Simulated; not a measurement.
# Charge state −1 of Mo_Ga in GaN (F-43m), part 2 of 2

Aim: the structure, spin and electronic states of Mo_Ga in GaN (F-43m) with charge −1. The model is a cell of 54 host atoms with 1 Ga taken out and 1 Mo put in.

Plane-wave PAW DFT, r2SCAN; relaxation and single points of a defect supercell at fixed charge in a uniform background.

So far: The structure; Geometry, r2SCAN.

## (3) Levels and charges at this geometry

Level of this step: plane-wave PAW DFT, r2SCAN; single point of a charged defect supercell on the structure relaxed with r2SCAN; PAW set soft_1.

This run also reports how far each state near the gap is spread, and the spin density at the nuclei.

qm1_M4.point/input.yaml reads:

```yaml
crystal:
  checkpoint: "../qm1_M4.relax.run"
  host: checkpoint
total_charge: -1
basis:
  ecutwfc: 500
  xc_grid: 2
hamiltonian:
  xc: r2scan
  pseudopotentials: { kind: paw, paw: { folder: soft_1 } }
kpoints:
  mp_grid: { grid: [2, 2, 2], shift: [0.5, 0.5, 0.5] }
magnetization:
  spin_polarized: true
  initial_magnetization: 4
  spin_locking: { lock_magnetization: hard }
scf:
  occupations: { method: fermi_dirac, width: 0.01 }
  max_iter: 60
output:
  forces: true
  eigenvalues: true
  charged_corrections:
    epsilon: 6.0
    static_epsilon: 10.56
    defect_position: [0.333333, 0.666667, 0.666667]
  eigenstates: { localisation: true }
  populations: true
  efg: {}
  band_densities: [{ bands: [v1, v1] }, { bands: [c1, c1] }]
  write_density: true
  write_potential: true
  volumetric_format: npy
  elf: true
checkpoint:
  read: "../qm1_M4.relax.run"
  write: "../qm1_M4.point.run"
  compress: false
  write_wavefunctions: false
  write_every: 100000
```

On the command line:

```console
> dft run input.yaml --threads 8 --pin off --max-ram 15073MiB --backend cpu --events-out ev --progress --plain --runs-dir out
```

Numbers of over 12 decimals in the logs are rounded to 6 here.

The log of the run:

```text
[...]
crystal.checkpoint: the structure is that of <dir>, a `relax` run, at its step 6: its result, under r2scan at a charge of -1 e; 54 atoms read, 1 with a starting moment; crystal.structure_sha256 for this input is
Mo: output.efg is read without spin–orbit coupling, which moves field gradients at and beside such atoms by some per cent and up to a factor of two; PAW files take it under magnetization.noncollinear and magnetization.spin_orbit
[...]
Crystal: 54 atoms, lattice volume = 614.353 Å³
Basis set: ecut = 500 eV, 15593 PW (Γ), exchange–correlation on 144×144×144 points (8 copies of the dense FFT grid, shifted against one another)
Bands: 300, of which v1, the nominal top of the filled ones, is band 244 counted from 1 (243 counted from 0)
Symmetry: 1 space group operations
[...]
k-points: 4 of 8 (time reversal used)
[...]
Stability of the state it starts from, as read at its close in the collinear treatment: not read, because the mixer in use, unlike msr1, does not test its closes by its own steps (another_mixer); its run was given moments
Starting moments: Σ|m| = 4 μB on 1 of 54 sites; this step starts from the density that it was given
[...]
SCF iter   2: F=-113923.170665 eV  HF=-113923.170665 eV  |F-HF|=9.65e-9  |Δ(HF+E_count)|=   8.67e-9  Δρ=6.07e-7 (↑6.06e-7 ↓6.07e-7)  dr2=9.83e-9  dr2_τ=4.56e-11  dr2_m=6.98e-12  M=4.000 μB ∫|m|=4.137 μB  ethr=3.27e-12  ⟨swp⟩=5.5  Hψ=10250  notcnv=0
SCF 1 converged in 2 iterations: F = -113923.170665 eV  dr2 = 9.83e-9
[...]
this state was not tested for a lower state beside it, because the mixer in use, unlike msr1, does not test its closes by its own steps (another_mixer; see scf.mixing.algorithm and scf.lower_state_search)
SCF converged after 2 iterations
Magnetization: 4.0000 μB (246.0000 up, 242.0000 down)
Absolute magnetization: 4.1311 μB (∫|ρ↑−ρ↓|, with the PAW one-centre terms)
[...]
Per-site moments (μB) at R_I (Å): [(0.00127213, 0.802919), (0.00758367, 0.802588), (0.00178419, 0.799033), [... 51 left out ...]
Free energy (F): -113923.170665 eV
[...]
Internal energy: -113923.170665 eV  (E = F + TS)
E sigma→0 (E₀):  -113923.170665 eV
Fermi energy:    12.626839 (↑ 12.901985, ↓ 11.043694) eV
[...]
--- Forces (eV/Å), atoms counted from 1 ---
  atom   1  Ga     0.00149103     0.00145635     0.00178094
  atom   2  N      0.00056433     0.00261755     0.00003942
  [... 14 atoms left out ...]
  atom  17  Ga    -0.00656938     0.00478334     0.00438104
  atom  18  N      0.00221438     0.00078028     0.00394715
  [... 10 atoms left out ...]
  atom  29  Ga    -0.00589312     0.00035037    -0.00131843
  atom  30  N      0.00143078    -0.00051343     0.00105709
  atom  31  Ga    -0.00156334    -0.00277636    -0.00048280
  [... 1 atom left out ...]
  atom  33  Ga    -0.00297796    -0.00178719     0.00244228
  atom  34  N     -0.00105323     0.00137607    -0.00349366
  atom  35  Mo     0.00382908     0.00034945    -0.00226806
  atom  36  N      0.00074051     0.00168758     0.00156572
  [... 16 atoms left out ...]
  atom  53  Ga     0.00053904    -0.00062136     0.00034546
  [... 1 atom left out ...]
  max |Σ_I F_I| component: 7.10e-3 eV/Å
--- PAW observables at the nuclei: V_zz in 10²¹ V/m², potentials from the cell's mean, atoms counted from 1 ---
  [... 32 lines on atoms farther from the defect left out ...]
  atom  17  Ga V_zz =    -1.389983   η = 0.1649   by run symmetry: allowed
            electrostatic potential = -4135.560524 V   contact ρ = 191344.660472 e/Å³   contact ρ_s (e/Å³): all electrons +0.580722, valence +0.552446
  atom  18  N  V_zz =    -2.169067   η = 0.4218   by run symmetry: allowed
[...]
atom  29  Ga V_zz =    -1.393245   η = 0.2071   by run symmetry: allowed
[...]
atom  30  N  V_zz =    -2.174196   η = 0.4200   by run symmetry: allowed
[...]
atom  31  Ga V_zz =    -1.886074   η = 0.9484   by run symmetry: allowed
[...]
atom  33  Ga V_zz =    -1.394325   η = 0.2170   by run symmetry: allowed
[...]
atom  34  N  V_zz =    -2.177681   η = 0.4204   by run symmetry: allowed
[...]
atom  35  Mo V_zz =    -6.722320   η = 0.0077   by run symmetry: allowed
[...]
atom  36  N  V_zz =    -2.612491   η = 0.0003   by run symmetry: allowed
[...]
atom  53  Ga V_zz =    -1.899105   η = 0.9315   by run symmetry: allowed
[...]
--- Charged-cell corrections in eV (Makov–Payne, q = -1.000 e, ε = 6.000 of the electrons, 10.560 with the ions) ---
[...]
E_corr1          = +0.407697  (monopole, q²α_M/2εL)
  F Makov-Payne    = n/a  (the rows are of the electrons' constant alone; dft place-levels tells what screens the charge)
[...]
--- Band table (eV; the first three rows and the last of 8) ---
[...]
[... further k-points left out ...]
--- Löwdin populations: 54 sites ---
  site symbol       q [e]    m [muB]
     0     Ga     12.1791     0.0061
     1      N      5.8160     0.0089
  [... 14 atoms left out ...]
    16     Ga     12.2192     0.0599
    17      N      5.7797     0.0335
  [... 10 atoms left out ...]
    28     Ga     12.2196     0.0604
    29      N      5.7797     0.0337
    30     Ga     12.2018     0.0231
  [... 1 atom left out ...]
    32     Ga     12.2197     0.0605
    33      N      5.7797     0.0337
    34     Mo     13.0539     2.7319
    35      N      5.8479     0.1184
  [... 16 atoms left out ...]
    52     Ga     12.2019     0.0231
  [... 1 atom left out ...]
  spilling = 0.001897 (of n_electrons = 488.000000)
--- Band densities, each state counted as filled ---
  window                                       electrons  max residual (eV)  cut levels
  bands: [v1, v1]                    1.000000 + 1.000000             2.3e-5           1
  bands: [c1, c1]                    1.000000 + 1.000000             1.8e-5           1
```

Wall time 59 s (8 threads of Arm Neoverse V2, shared host); peak memory 8.1 GiB.

From eigenstates.tsv, first k-point; energies on the run's zero. The participation number counts the atoms that a state is spread over, of 54; bands count from 0.

```
spin  band  energy (eV)  occupation  participation  largest share on  share
down   236        8.879        1.00           30.7               N50   0.05
down   237        8.899        1.00           22.2               N36   0.12
down   238        9.097        1.00           34.0               N54   0.06
down   239        9.097        1.00           33.9               N32   0.06
down   240        9.529        1.00           30.8               N32   0.05
down   241        9.529        1.00           30.8               N54   0.05
down   242       12.551        0.00           52.6               N10   0.02
down   243       13.762        0.00            3.8              Mo35   0.50
down   244       13.762        0.00            3.8              Mo35   0.50
down   245       13.830        0.00           12.3              Mo35   0.25
down   246       14.078        0.00            5.8              Mo35   0.39
  up   240        9.485        1.00           30.5                N2   0.05
  up   241        9.485        1.00           30.5               N40   0.05
  up   242       11.252        1.00            2.3              Mo35   0.65
  up   243       11.254        1.00            2.3              Mo35   0.65
  up   244       12.147        1.00            8.8              Mo35   0.30
  up   245       12.546        1.00           37.0              Mo35   0.11
  up   246       13.120        0.00            4.8              Mo35   0.42
  up   247       13.121        0.00            4.8              Mo35   0.42
  up   248       14.201        0.00           51.7               Ga9   0.03
  up   249       14.331        0.00           47.4              Ga37   0.04
  up   250       14.468        0.00           48.9               Ga9   0.03
```

Under r2SCAN at the first k-point of a 2×2×2 shifted mesh, the highest filled state is spin up, spread over 37 of 54 atoms, and the lowest empty one, 0.01 eV above it, is spin down, spread over 53 of 54 atoms.

Löwdin populations of the atoms near the centre, and their excess over far atoms of the same element, which can also hold differences between inequivalent host sites (the log counts sites from 0):

```
atom  distance from the centre (Å)  electrons  excess
Mo35                          0.19     13.054       -
 N36                          2.02      5.848   0.029
 N30                          2.10      5.780  -0.039
 N34                          2.10      5.780  -0.039
 N18                          2.10      5.780  -0.039
Ga29                          3.16     12.220   0.039
Ga33                          3.16     12.220   0.040
Ga17                          3.17     12.219   0.039
```

The largest moments in the atoms' spheres: Mo35 1.50, N36 0.08, N34 0.03, N30 0.03, N28 0.03, N16 0.03 μB.

Isotropic hyperfine couplings from the contact spin densities (Fermi contact term with core polarisation, no dipolar part), the largest:

| atom | isotope | distance from the centre (Å) | contact spin density (e/Å³) | A (MHz) |
| --- | --- | --- | --- | --- |
| Ga25 | 69Ga | 3.20 | 1.12 | 44.7 |
| Ga21 | 69Ga | 3.21 | 1.12 | 44.7 |
| Ga13 | 69Ga | 3.21 | 1.12 | 44.7 |
| Ga5 | 69Ga | 3.21 | 1.12 | 44.7 |
| Ga51 | 69Ga | 3.20 | 1.12 | 44.6 |
| Ga47 | 69Ga | 3.20 | 1.12 | 44.6 |
| Mo35 | 95Mo | 0.19 | -3.24 | 35.1 |
| Ga31 | 69Ga | 3.18 | 0.809 | 32.2 |
| Ga23 | 69Ga | 3.18 | 0.808 | 32.2 |
| Ga53 | 69Ga | 3.18 | 0.807 | 32.2 |

Spin density in the ac plane at fractional y = 0.667, through the centre, with atoms of Ga and Mo within 0.45 Å of it.

Values in e/Å³, 13 rows by 16 columns, each cell a mean:
```
0.00 0.00 0.00 0.00 0.00 0.00 0.00 0.00 0.00 0.00 0.00 0.00 0.00 0.00 0.00 0.01
0.01 0.00 0.01 0.02 0.02 0.00 0.00 0.01 0.01 0.00 0.00 0.00 0.00 0.00 0.00 0.01
0.01 0.00 0.00 0.06 0.13 0.05 0.01 0.01 0.01 0.01 0.00 0.00 0.00 0.00 0.00 0.01
0.01 0.00 0.01 0.15 0.45 0.47 0.12 0.01 0.00 0.00 0.00 0.00 0.00 0.00 0.00 0.01
0.01 0.01 0.04 0.17 0.52 0.65 0.47 0.09 0.01 0.00 0.00 0.00 0.00 0.00 0.00 0.00
0.00 0.00 0.02 0.09 0.23 0.34 0.25 0.10 0.03 0.01 0.00 0.00 0.00 0.00 0.00 0.00
0.00 0.01 0.00 0.02 0.05 0.04 0.02 0.01 0.01 0.01 0.00 0.00 0.00 0.00 0.00 0.00
0.00 0.00 0.01 0.00 0.01 0.01 0.00 0.00 0.00 0.00 0.00 0.00 0.00 0.00 0.00 0.00
0.00 0.00 0.00 0.00 0.00 0.01 0.01 0.01 0.01 0.01 0.00 0.00 0.00 0.00 0.00 0.00
0.00 0.00 0.00 0.00 0.00 0.00 0.00 0.00 0.01 0.01 0.00 0.00 0.00 0.00 0.00 0.00
0.00 0.00 0.00 0.00 0.00 0.00 0.00 0.00 0.00 0.00 0.00 0.00 0.00 0.00 0.00 0.00
0.00 0.00 0.00 0.00 0.00 0.00 0.00 0.00 0.00 0.00 0.00 0.00 0.00 0.00 0.00 0.00
0.00 0.00 0.00 0.00 0.00 0.00 0.00 0.00 0.00 0.00 0.00 0.00 0.00 0.00 0.00 0.00
```
Columns run along a (9.5 Å), rows up along c (9.5 Å). Atoms in or near the plane, at fractional coordinates: Ga at (0.00, 0.00), Ga at (0.00, 0.33), Ga at (0.00, 0.67), Ga at (0.33, 0.00), Ga at (0.33, 0.34), Mo at (0.33, 0.66), Ga at (0.67, 0.00), Ga at (0.67, 0.33), Ga at (0.66, 0.67).

ELF in the ac plane at fractional y = 0.667, through the centre, with atoms of Ga and Mo within 0.45 Å of it. It is the smooth field of the valence electrons, not physical close to the nuclei.

Values, 13 rows by 16 columns, each cell a mean:
```
0.08 0.17 0.19 0.17 0.16 0.08 0.11 0.20 0.18 0.16 0.12 0.08 0.19 0.18 0.15 0.15
0.45 0.46 0.30 0.11 0.14 0.34 0.46 0.43 0.19 0.09 0.28 0.45 0.45 0.24 0.07 0.24
0.57 0.75 0.64 0.19 0.22 0.32 0.72 0.76 0.55 0.19 0.27 0.68 0.78 0.67 0.23 0.22
0.15 0.48 0.54 0.30 0.65 0.55 0.37 0.66 0.60 0.18 0.08 0.25 0.65 0.72 0.30 0.09
0.05 0.16 0.25 0.28 0.62 0.54 0.62 0.24 0.29 0.18 0.09 0.05 0.23 0.33 0.22 0.11
0.26 0.27 0.22 0.33 0.38 0.44 0.45 0.19 0.12 0.10 0.22 0.28 0.28 0.15 0.07 0.18
0.60 0.75 0.60 0.26 0.24 0.28 0.51 0.56 0.35 0.14 0.31 0.70 0.75 0.56 0.17 0.21
0.28 0.68 0.77 0.42 0.15 0.16 0.51 0.75 0.61 0.20 0.15 0.41 0.74 0.74 0.29 0.14
0.06 0.23 0.47 0.35 0.12 0.04 0.14 0.44 0.51 0.20 0.05 0.06 0.32 0.49 0.26 0.06
0.14 0.19 0.16 0.10 0.15 0.16 0.17 0.19 0.13 0.13 0.17 0.14 0.20 0.14 0.11 0.17
0.55 0.65 0.51 0.17 0.13 0.46 0.66 0.59 0.27 0.09 0.31 0.61 0.62 0.39 0.12 0.21
0.42 0.76 0.77 0.43 0.18 0.30 0.70 0.78 0.60 0.20 0.22 0.58 0.78 0.72 0.27 0.18
0.09 0.36 0.63 0.42 0.11 0.07 0.24 0.58 0.55 0.17 0.06 0.14 0.49 0.63 0.28 0.05
```
Columns run along a (9.5 Å), rows up along c (9.5 Å). Atoms in or near the plane, at fractional coordinates: Ga at (0.00, 0.00), Ga at (0.00, 0.33), Ga at (0.00, 0.67), Ga at (0.33, 0.00), Ga at (0.33, 0.34), Mo at (0.33, 0.66), Ga at (0.67, 0.00), Ga at (0.67, 0.33), Ga at (0.66, 0.67).

Valence density in the ac plane at fractional y = 0.667, through the centre, with atoms of Ga and Mo within 0.45 Å of it. It is the smooth field of the valence electrons, not physical close to the nuclei.

Values in e/Å³, 13 rows by 16 columns, each cell a mean:
```
10  1  0  0  1 11  4  0  0  0  6  8  1  0  0  2
 1  1  0  0  0  0  1  0  0  0  0  1  0  0  0  0
 0  1  1  0  0  0  1  1  0  0  0  1  1  1  0  0
 5  1  1  1  4  3  1  1  1  1 11  2  1  1  1  7
21  2  0  1  4  7  3  0  0  1 16 11  1  0  0  7
 1  1  0  0  1  2  2  0  0  0  0  1  0  0  0  0
 0  1  1  0  0  0  1  1  0  0  0  1  1  0  0  0
 1  1  1  1  2  3  1  1  1  1  3  1  1  1  1  3
22  1  0  0  4 27  4  0  0  1 21 13  1  0  0 12
 4  1  0  0  0  2  2  0  0  0  1  4  1  0  0  1
 0  1  0  0  0  0  1  1  0  0  0  1  1  0  0  0
 1  1  1  0  1  1  1  1  1  0  1  1  1  1  0  1
16  1  0  0  4 21  2  1  0  1 20  6  1  0  1 13
```
Columns run along a (9.5 Å), rows up along c (9.5 Å). Atoms in or near the plane, at fractional coordinates: Ga at (0.00, 0.00), Ga at (0.00, 0.33), Ga at (0.00, 0.67), Ga at (0.33, 0.00), Ga at (0.33, 0.34), Mo at (0.33, 0.66), Ga at (0.67, 0.00), Ga at (0.67, 0.33), Ga at (0.66, 0.67).

From the caveats of place-levels on the r2SCAN run of this state at a 2×2×2 shifted mesh, each cut to its opening words:

- charge −1 (4 μB): it parts from the run at its places by a charge that spreads by about 1.5 Å along one vector (1.3 Å or more is wide), by its potential at epsilon 6, taken for [...]
- charge −1 (4 μB): a band-filling correction moves a carrier to the host's band edge, which changes its energy by -1.120 eV
- charge −1 (4 μB): its alignment with the host at atomic sites is doubtful: the mean over the far sites moves by +0.1187 eV from their farther parts to their nearer, more than [...]
- charge −1 (4 μB): its moments are held at its close (magnetization.spin_locking), by a field of 0.076 eV a Bohr magneton, and its energy and levels are of the state that this [...]
- charge −1 (4 μB): flagged: stability check not made

## (4) Results

```yaml
charge: −1
total_moment: 4.00 μB, locked in the input
energy_gained_in_the_first_finished_relaxation_of_this_state_as_set_up: 2.23 eV, from the randomly displaced start
largest_displacement_from_the_ideal_sites: 0.19 Å
neighbours_of_mo35: N 2.05, N 2.05, N 2.05, N 2.21, Ga 3.01, Ga 3.01, Ga 3.02 Å
move_of_mo35_off_its_site: 0.19 Å
highest_filled_state_at_the_first_k_point: spin up, spread over 37 of 54 atoms
lowest_empty_state_at_the_first_k_point: 0.01 eV above it, spin down, spread over 53 of 54 atoms
```

What this shows: At charge −1 the cell relaxes by 2.23 eV from its start (a figure that depends in part on that start) in its first finished relaxation; after the last one (r2SCAN) atoms stand up to 0.19 Å from the ideal sites; at the first k-point the highest filled state is spread over 37 of 54 atoms and the lowest empty one lies 0.01 eV above it. place-levels (r2SCAN) holds charge −1 at 4 μB (lowest) and 0 μB (0.59 eV over the lowest), and puts (0/−1) at 2.61 eV (with band filling) above the valence top, with a gap of 2.17 eV. The energy fell by 2.230 eV from the randomly displaced start; against the sites as typed, Mo35 ends farthest off, by 0.19 Å, once the mean shift is taken out. Against a neutral run at the same places, place-levels reads the difference in charge as wide (1.49 Å where it is widest against the cell, wide from 1.35 Å); the carrier so read can be that of either run. Under r2SCAN at a 2×2×2 shifted mesh, the place-levels run that reads this state adds a band-filling term of -1.12 eV, which it does where it finds carriers beyond a band edge of the host. What this leaves open: r2SCAN makes the gap too small and tends to spread out bound carriers.

[Logs are printed without paths, hosts, clocks, repeated set-up lines and the standing remarks that a program may print on its own settings, such as how far it seeks lower states.]

[Hosts, paths, dates, database ids (printed as entryN), source tags and the programs' standing remarks are cut or masked in the printed files.]

[A defect's name tells the site on which it was built; relaxed atoms can leave that site.]

[For some hosts the program warned that the k-mesh of the response run may be too coarse for force constants and the static dielectric constant; such warnings are not shown here.]
